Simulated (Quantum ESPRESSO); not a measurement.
# LiF (Griceite): functionals and potentials for phonons, part 2 of 4

Aim: how far do the phonons of LiF (Griceite) hang on the functional and the potentials?

Quantum ESPRESSO 7.5; DFT LDA, scalar-relativistic, plane waves, PseudoDojo norm-conserving pseudopotentials.

So far. Step 2 (A probe with smearing): A gap of 8.9 eV opens on this mesh, so the crystal is taken as an insulator; the start stands at -6.7 GPa. Step 4 (Self-consistent run for the response): The cell stands at -0.016 GPa, close enough for phonons.

## 5. Zone-centre response

At q = 0 one unit cell holds all displacements; symmetry groups them into irreducible representations that are solved one by one. The response to a field gives ε∞ and the Born charges, which polar modes need.

Contents of ph.in:

```
phonons
&inputph
   prefix = 'x'
   outdir = './tmp'
   fildyn = 'g.dyn'
   tr2_ph = 1.0d-18
   epsil = .true.
/
0.000000000000 0.000000000000 0.000000000000
```

Command:

```sh
OMP_NUM_THREADS=1 mpirun -n 4 ph.x -nk 4 -in ph.in > ph.out
```

The log of the run:

```text
[banners, grids, parts of the stress and lines that vanish by symmetry left out]
[banner, memory and clock lines left out]
Program PHONON v.7.5

     ./tmp/x.save/

     IMPORTANT: XC functional enforced from input :
     Exchange-correlation= PW
                           (   1   4   0   0   0   0   0)
     Any further DFT definition will be discarded
     Please, verify this is what you really want

     G-vector sticks info

     Reading collected, re-writing distributed wavefunctions in ./tmp/

     Number and degeneracy of irreps per q-point
       N         xq(1)         xq(2)         xq(3)   N irreps
       1   0.000000000   0.000000000   0.000000000       2
        3   3

     Calculation of q =    0.0000000   0.0000000   0.0000000

     phonons

     bravais-lattice index     =            0
     lattice parameter (alat)  =       5.2180  a.u.
     unit-cell volume          =     100.4585 (a.u.)^3
     number of atoms/cell      =            2
     number of atomic types    =            2
     kinetic-energy cut-off    =      84.0000  Ry
     charge density cut-off    =     336.0000  Ry
     convergence threshold     =      1.0E-18
     beta                      =       0.7000
     number of iterations used =            4
     Exchange-correlation= PW
                           (   1   4   0   0   0   0   0)

     celldm(1)=    5.21796  celldm(2)=    0.00000  celldm(3)=    0.00000
     celldm(4)=    0.00000  celldm(5)=    0.00000  celldm(6)=    0.00000

     crystal axes: (cart. coord. in units of alat)
               a(1) = (  0.0000  0.7071  0.7071 )
               a(2) = (  0.7071  0.0000  0.7071 )
               a(3) = (  0.7071  0.7071  0.0000 )

     reciprocal axes: (cart. coord. in units 2 pi/alat)
               b(1) = ( -0.7071  0.7071  0.7071 )
               b(2) = (  0.7071 -0.7071  0.7071 )
               b(3) = (  0.7071  0.7071 -0.7071 )

     Atoms inside the unit cell:

     Cartesian axes

     site n.  atom      mass           positions (alat units)
        1  Li      6.9400   tau(    1) = (    0.00000    0.00000    0.00000  )
        2  F      18.9984   tau(    2) = (    0.70711    0.70711    0.70711  )

     Computing dynamical matrix for
                    q = (   0.0000000   0.0000000   0.0000000 )

     49 Sym.Ops. (with q -> -q+G )

     G cutoff =  231.7291  (  10417 G-vectors)     FFT grid: ( 32, 32, 32)
     number of k points=    29
                       cart. coord. in units 2pi/alat
        k(    1) = (   0.0000000   0.0000000   0.0000000), wk =   0.0039062
        k(    2) = (   0.0883883   0.0883883  -0.0883883), wk =   0.0312500
        k(    3) = (   0.1767767   0.1767767  -0.1767767), wk =   0.0312500
        [... further k-points left out ...]

     PseudoPot. # 1 for Li read from file:
     ./pseudo/Li.upf
     Pseudo is Norm-conserving, Zval =  3.0
     Using radial grid of 1944 points,  4 beta functions with:
                l(1) =   0
                l(2) =   0
                l(3) =   1
                l(4) =   1

     PseudoPot. # 2 for F  read from file:
     ./pseudo/F.upf
     Pseudo is Norm-conserving + core correction, Zval =  7.0
     Using radial grid of  824 points,  5 beta functions with:
                l(1) =   0
                l(2) =   0
                l(3) =   1
                l(4) =   1
                l(5) =   2

     Mode symmetry, O_h (m-3m)  point group:

     Electric field:
     Dielectric constant
     Born effective charges as d Force / d E

     Atomic displacements:
     There are    2 irreducible representations

     Representation     1      3 modes -  To be done

     Representation     2      3 modes -  To be done

     Alpha used in Ewald sum =   2.8000

     Electric Fields Calculation

      iter #   1   av.it.:   5.7
      thresh= 1.000E-02 alpha_mix =  0.700 |ddv_scf|^2 =  1.214E-08

      iter #   2   av.it.:  10.0
      thresh= 1.102E-05 alpha_mix =  0.700 |ddv_scf|^2 =  1.804E-10

      iter #   3   av.it.:   9.9
      thresh= 1.343E-06 alpha_mix =  0.700 |ddv_scf|^2 =  9.055E-12

      iter #   4   av.it.:   9.9
      thresh= 3.009E-07 alpha_mix =  0.700 |ddv_scf|^2 =  1.169E-13

      iter #   5   av.it.:  10.0
      thresh= 3.419E-08 alpha_mix =  0.700 |ddv_scf|^2 =  1.396E-16

      iter #   6   av.it.:  10.1
      thresh= 1.181E-09 alpha_mix =  0.700 |ddv_scf|^2 =  1.142E-19

     End of electric fields calculation

          Dielectric constant in cartesian axis

          (       2.113504080       0.000000000       0.000000000 )
          (       0.000000000       2.113504080      -0.000000000 )
          (       0.000000000       0.000000000       2.113504080 )

          Effective charges (d Force / dE) in cartesian axis without acoustic sum rule applied (asr)

           atom    1  Li    Mean Z*:        1.04182
      Ex  (        1.04182        0.00000        0.00000 )
      Ey  (        0.00000        1.04182        0.00000 )
      Ez  (        0.00000       -0.00000        1.04182 )
           atom    2  F     Mean Z*:       -1.04144
      Ex  (       -1.04144       -0.00000       -0.00000 )
      Ey  (       -0.00000       -1.04144       -0.00000 )
      Ez  (       -0.00000       -0.00000       -1.04144 )

          Effective charges Sum: Mean:        0.00038
              0.00038       -0.00000       -0.00000
             -0.00000        0.00038       -0.00000
             -0.00000       -0.00000        0.00038

          Effective charges (d Force / dE) in cartesian axis with asr applied:
           atom    1  Li    Mean Z*:        1.04163
      E*x (        1.04163        0.00000        0.00000 )
      E*y (        0.00000        1.04163        0.00000 )
      E*z (        0.00000        0.00000        1.04163 )
           atom    2  F     Mean Z*:       -1.04163
      E*x (       -1.04163       -0.00000       -0.00000 )
      E*y (       -0.00000       -1.04163       -0.00000 )
      E*z (       -0.00000       -0.00000       -1.04163 )

     Representation #   1 modes #   1   2   3

     Self-consistent Calculation

      iter #   1   av.it.:   6.8
      thresh= 1.000E-02 alpha_mix =  0.700 |ddv_scf|^2 =  2.707E-06

      iter #   2   av.it.:  10.3
      thresh= 1.645E-04 alpha_mix =  0.700 |ddv_scf|^2 =  2.541E-09

      iter #   3   av.it.:  10.4
      thresh= 5.041E-06 alpha_mix =  0.700 |ddv_scf|^2 =  1.800E-10

      iter #   4   av.it.:  10.6
      thresh= 1.342E-06 alpha_mix =  0.700 |ddv_scf|^2 =  1.209E-12

      iter #   5   av.it.:  10.3
      thresh= 1.099E-07 alpha_mix =  0.700 |ddv_scf|^2 =  3.263E-15

      iter #   6   av.it.:  10.3
      thresh= 5.712E-09 alpha_mix =  0.700 |ddv_scf|^2 =  1.154E-17

      iter #   7   av.it.:  10.1
      thresh= 3.397E-10 alpha_mix =  0.700 |ddv_scf|^2 =  3.874E-19

     End of self-consistent calculation

     Convergence has been achieved

     Representation #   2 modes #   4   5   6

     Self-consistent Calculation

      iter #   1   av.it.:   5.0
      thresh= 1.000E-02 alpha_mix =  0.700 |ddv_scf|^2 =  2.768E-07

      iter #   2   av.it.:   9.7
      thresh= 5.262E-05 alpha_mix =  0.700 |ddv_scf|^2 =  9.466E-09

      iter #   3   av.it.:  10.2
      thresh= 9.729E-06 alpha_mix =  0.700 |ddv_scf|^2 =  1.236E-11

      iter #   4   av.it.:  10.5
      thresh= 3.516E-07 alpha_mix =  0.700 |ddv_scf|^2 =  4.217E-13

      iter #   5   av.it.:  10.5
      thresh= 6.494E-08 alpha_mix =  0.700 |ddv_scf|^2 =  2.536E-15

      iter #   6   av.it.:  10.8
      thresh= 5.036E-09 alpha_mix =  0.700 |ddv_scf|^2 =  1.607E-18

      iter #   7   av.it.:  10.5
      thresh= 1.268E-10 alpha_mix =  0.700 |ddv_scf|^2 =  1.274E-19

     End of self-consistent calculation

     Convergence has been achieved

     Number of q in the star =    1
     List of q in the star:
          1   0.000000000   0.000000000   0.000000000

          Dielectric constant in cartesian axis

          (       2.113504080       0.000000000       0.000000000 )
          (       0.000000000       2.113504080      -0.000000000 )
          (       0.000000000       0.000000000       2.113504080 )

          Effective charges (d Force / dE) in cartesian axis without acoustic sum rule applied (asr)

           atom    1  Li    Mean Z*:        1.04182
      Ex  (        1.04182        0.00000        0.00000 )
      Ey  (        0.00000        1.04182        0.00000 )
      Ez  (        0.00000       -0.00000        1.04182 )
           atom    2  F     Mean Z*:       -1.04144
      Ex  (       -1.04144       -0.00000       -0.00000 )
      Ey  (       -0.00000       -1.04144       -0.00000 )
      Ez  (       -0.00000       -0.00000       -1.04144 )

          Effective charges Sum: Mean:        0.00038
              0.00038       -0.00000       -0.00000
             -0.00000        0.00038       -0.00000
             -0.00000       -0.00000        0.00038

          Effective charges (d Force / dE) in cartesian axis with asr applied:
           atom    1  Li    Mean Z*:        1.04163
      E*x (        1.04163        0.00000        0.00000 )
      E*y (        0.00000        1.04163        0.00000 )
      E*z (        0.00000        0.00000        1.04163 )
           atom    2  F     Mean Z*:       -1.04163
      E*x (       -1.04163       -0.00000       -0.00000 )
      E*y (       -0.00000       -1.04163       -0.00000 )
      E*z (       -0.00000       -0.00000       -1.04163 )

     Diagonalizing the dynamical matrix

     q = (    0.000000000   0.000000000   0.000000000 )

 **************************************************************************
     freq (    1) =       0.099490 [THz] =       3.318614 [cm-1]
     freq (    2) =       0.099490 [THz] =       3.318614 [cm-1]
     freq (    3) =       0.099490 [THz] =       3.318614 [cm-1]
     freq (    4) =      10.278650 [THz] =     342.858857 [cm-1]
     freq (    5) =      10.278650 [THz] =     342.858857 [cm-1]
     freq (    6) =      10.278650 [THz] =     342.858857 [cm-1]
 **************************************************************************

     Mode symmetry, O_h (m-3m)  point group:

     freq (   1-   3) =          3.3  [cm-1]   --> T_1u G_15  G_4- I
     freq (   4-   6) =        342.9  [cm-1]   --> T_1u G_15  G_4- I
```

The job ended after 14 s (4 MPI ranks of Intel Xeon Platinum 8488C (Sapphire Rapids), shared host).

This step gave:

| Property | Result |
| --- | --- |
| miss of the charge sum rule | 3.80e-4 e |
| largest acoustic frequency at the zone centre before the sum rule | 3.32 cm⁻¹ |
| highest optical zone-centre mode (no LO-TO term) | 342.9 cm⁻¹ |
| lowest optical zone-centre mode | 342.9 cm⁻¹ |
| mean high-frequency dielectric constant | 2.114 |
| largest Born charge in size (third of the trace) | 1.042 e |

Born charge (rows field, columns displacement), before the sum rule (e), principal values of the symmetric part by kind of site:

```csv
atom,atoms with these values,low,middle,high,mean
Li1,1,1.04,1.04,1.04,1.04
F2,1,-1.04,-1.04,-1.04,-1.04
```

In full for F2:

```
-1.04  0.00  0.00
 0.00 -1.04  0.00
 0.00  0.00 -1.04
```

High-frequency dielectric tensor:

```
2.11 0.00 0.00
0.00 2.11 0.00
0.00 0.00 2.11
```

The acoustic modes at Γ come out as far as 3.3 cm⁻¹ from zero, where they should vanish, a small numerical error; the Born charges miss their sum rule by 3.8e-4 e, which is good.

## 6. Modes with the sum rule

A rigid shift of the crystal must cost nothing, but grids and finite bases break this; the acoustic sum rule is imposed before the matrix is diagonalised again. With Born charges the intensities follow, and the static dielectric tensor.

Contents of dynmat.in:

```
&input
   fildyn = 'g.dyn'
   asr = 'simple'
   fileig = 'dynmat.eig'
   lperm = .true.
/
```

Command:

```sh
dynmat.x -in dynmat.in > dynmat.out
```

The log of the run:

```text
[banner, memory and clock lines left out]
Program DYNMAT v.7.5

     Reading Dynamical Matrix from file g.dyn
     ...Force constants read
     ...epsilon and Z* read
     A direction for q was not specified:TO-LO splitting will be absent

     Polarizability (A^3 units)
     multiply by 0.729305 for Clausius-Mossotti correction
         1.319083    0.000000    0.000000
         0.000000    1.319083    0.000000
         0.000000   -0.000000    1.319083

     IR activities are in (D/A)^2/amu units

# mode   [cm-1]    [THz]      IR
    1     -0.00   -0.0000    0.0000
    2      0.00    0.0000    0.0000
    3      0.00    0.0000    0.0000
    4    342.86   10.2785    4.9245
    5    342.86   10.2785    4.9245
    6    342.86   10.2785    4.9245

Electronic dielectric permittivity tensor (relative, adimensional)
         2.113504    0.000000    0.000000
         0.000000    2.113504    0.000000
         0.000000   -0.000000    2.113504

 ... with zone-center polar mode contributions
         8.115624   -0.000000    0.000000
        -0.000000    8.115624    0.000000
         0.000000    0.000000    8.115624
```

It took 0.79 s on 1 thread.

Numbers from this step:

- mean static dielectric constant: 8.116

Unit eigenvectors of the mass-weighted matrix after the sum rule; no LO-TO term. Modes at Γ, with each element's share of the kinetic energy:

```
mode  frequency (cm⁻¹)  symmetry  Li %  F %
   1               0.0  acoustic    27   73
   2               0.0  acoustic    27   73
   3               0.0  acoustic    27   73
   4             342.9       T1u    73   27
   5             342.9       T1u    73   27
   6             342.9       T1u    73   27
```

Displacements in mode 4 (342.9 cm⁻¹), the largest set to 1:
```
Li1 -0.42  1.00  0.00
F2   0.15 -0.37  0.00
```

Degenerate modes summed, no LO-TO term. Infrared lines, with heights relative to the strongest:

```
position (cm⁻¹)  lines merged  label  IR intensity, relative
            343             3    T1u                     100
```

Static dielectric tensor (ions relaxed, fixed cell):

```
8.12 0.00 0.00
0.00 8.12 0.00
0.00 0.00 8.12
```

The rule moves no optical mode by more than 0.1 cm⁻¹.

## 7. The LO-TO splitting (1 0 0)

A longitudinal polar mode sets up a macroscopic field that stiffens it; the term hangs on the direction from which q goes to zero.

Contents of dynmat.in:

```
&input
   fildyn = 'g.dyn'
   asr = 'simple'
   fileig = 'dynmat.eig'
   q(1) = 1.0
   q(2) = 0.0
   q(3) = 0.0
/
```

Command:

```sh
dynmat.x -in dynmat.in > dynmat.out
```

The log of the run:

```text
[banner, memory and clock lines left out]
Program DYNMAT v.7.5

     Reading Dynamical Matrix from file g.dyn
     ...Force constants read
     ...epsilon and Z* read

     Polarizability (A^3 units)
     multiply by 0.729305 for Clausius-Mossotti correction
         1.319083    0.000000    0.000000
         0.000000    1.319083    0.000000
         0.000000   -0.000000    1.319083

     IR activities are in (D/A)^2/amu units

# mode   [cm-1]    [THz]      IR
    1      0.00    0.0000    0.0000
    2      0.00    0.0000    0.0000
    3      0.00    0.0000    0.0000
    4    342.86   10.2785    4.9245
    5    342.86   10.2785    4.9245
    6    671.85   20.1414    4.9245
```

Elapsed: 0.78 s, on 1 thread.

Numbers from this step:

| Item | Value |
| --- | --- |
| highest mode moved by the LO-TO term | 671.9 cm⁻¹ |

Zone-centre frequencies as printed; negative means imaginary. Modes:

```csv
mode,frequency (cm⁻¹)
1,0
2,0
3,0
4,342.9
5,342.9
6,671.9
```

The field moves one mode, from 343 to 672 cm⁻¹; the others stay.

## 8. Relaxing the cell and atoms, PBE, PseudoDojo NC

Each level has its own equilibrium cell, and frequencies belong to that cell.

The potential files change with the level, under the same file names as before.

This step: DFT PBE, scalar-relativistic, plane waves, PseudoDojo norm-conserving pseudopotentials (Quantum ESPRESSO 7.5).

Contents of relax.in:

```
&control
   calculation = 'vc-relax'
   prefix = 'x'
   outdir = './tmp'
   pseudo_dir = './pseudo'
   tprnfor = .true.
   tstress = .true.
   forc_conv_thr = 2.0d-05
   etot_conv_thr = 1.0d-07
   nstep = 40
/
&system
   ibrav = 0
   nat = 2
   ntyp = 2
   ecutwfc = 101
   occupations = 'fixed'
   nbnd = 7
/
&electrons
   conv_thr = 1.0d-11
   mixing_beta = 0.7
   electron_maxstep = 100
/
&ions
/
&cell
   press_conv_thr = 0.2
/
ATOMIC_SPECIES
 Li      6.9400  Li.upf
 F      18.9984  F.upf
CELL_PARAMETERS angstrom
     0.000000000    1.952480389    1.952480389
     1.952480389    0.000000000    1.952480389
     1.952480389    1.952480389    0.000000000
ATOMIC_POSITIONS crystal
 Li     0.000000000   0.000000000   0.000000000
 F      0.500000000   0.500000000   0.500000000
K_POINTS automatic
 8 8 8 0 0 0
```

Command:

```sh
OMP_NUM_THREADS=1 mpirun -n 4 pw.x -nk 4 -in relax.in > relax.out
```

The log of the run:

```text
[banners, grids, parts of the stress and lines that vanish by symmetry left out]
[banner, memory and clock lines left out]
Program PWSCF v.7.5

[...]
kinetic-energy cutoff     =     101.0000  Ry
     charge density cutoff     =     404.0000  Ry
     scf convergence threshold =      1.0E-11
[...]
energy convergence thresh.=      1.0E-07
     force convergence thresh. =      2.0E-05
     press convergence thresh. =      2.0E-01
     Exchange-correlation= PBE
                           (   1   4   3   4   0   0   0)
[...]
48 Sym. Ops., with inversion, found
[...]
number of k points=    29
[...]
End of self-consistent calculation
[...]
highest occupied, lowest unoccupied level (ev):     1.6919   11.6897
!    total energy              =     -63.97860840 Ry
[...]
convergence has been achieved in   9 iterations
[...]
kinetic-energy cutoff     =     101.0000  Ry
     charge density cutoff     =     404.0000  Ry
     scf convergence threshold =      1.0E-13
[...]
press convergence thresh. =      2.0E-01
     Exchange-correlation= PBE
                           (   1   4   3   4   0   0   0)
[...]
48 Sym. Ops., with inversion, found
[...]
number of k points=    29
[...]
c_bands:  1 eigenvalues not converged
[...]
End of self-consistent calculation
[...]
highest occupied, lowest unoccupied level (ev):     0.7153    9.6143
!    total energy              =     -63.98252634 Ry
[...]
convergence has been achieved in  10 iterations
[...]
atom    1 type  1   force =     0.00000000    0.00000000    0.00000000
     atom    2 type  2   force =     0.00000000    0.00000000    0.00000000
     Total force =     0.000000     Total SCF correction =     0.000000
[...]
total   stress  (Ry/bohr**3)                   (kbar)     P=        0.06
[...]
XML data file, charge density, pseudopotentials, collected wavefunctions
```

It took 12 s on 4 MPI ranks; 47 s of CPU time.

Relaxation path:

| step | energy less that of the first step (eV) | largest force (eV/Å) | pressure (GPa) | volume (Å³) |
| --- | --- | --- | --- | --- |
| 1 | 0.0000 | 0.0000 | 10.15 | 14.89 |
| 2 | -0.0369 | 0.0000 | 5.13 | 15.67 |
| 3 | -0.0527 | 0.0000 | 0.75 | 16.56 |
| 4 | -0.0531 | 0.0000 | 0.07 | 16.73 |
| 5 | -0.0531 | 0.0000 | 0.00 | 16.74 |
| 6 | -0.0531 | 0.0000 | 0.00 | 16.74 |
| 7 | -0.0533 | 0.0000 | 0.01 | 16.74 |

| conventional cell, symmetrised | before | after | change |
| --- | --- | --- | --- |
| a (Å) | 3.905 | 4.061 | +4.0 % |
| b (Å) | 3.905 | 4.061 | +4.0 % |
| c (Å) | 3.905 | 4.061 | +4.0 % |
| volume (Å³/atom) | 7.44 | 8.37 | +12.5 % |

The relaxed structure:

```cif
data_structure
_symmetry_space_group_name_H-M 'P 1'
_symmetry_Int_Tables_number 1
_cell_length_a 2.8716
_cell_length_b 2.8716
_cell_length_c 2.8716
_cell_angle_alpha 60.000
_cell_angle_beta 60.000
_cell_angle_gamma 60.000
_cell_volume 16.74
loop_
_atom_site_label
_atom_site_type_symbol
_atom_site_fract_x
_atom_site_fract_y
_atom_site_fract_z
_atom_site_occupancy
Li1 Li 0.00000 0.00000 0.00000 1
F2 F 0.50000 0.50000 0.50000 1
```

This step gave:

- volume per atom: 8.372 Å³
- pressure: 0.006000 GPa
- gap on the k-mesh: 8.899 eV

The volume changes by +12.5 % from the cell with which this run began.

(Continued in part 3 of 4.)

[Host names and launcher messages were left out of these logs when they were recorded.]

[Logs are printed without paths, hosts, clocks, repeated set-up lines and the standing remarks that a program may print on its own settings, such as how far it seeks lower states.]

[Hosts, paths, dates, database ids (printed as entryN), source tags and the programs' standing remarks are cut or masked in the printed files.]
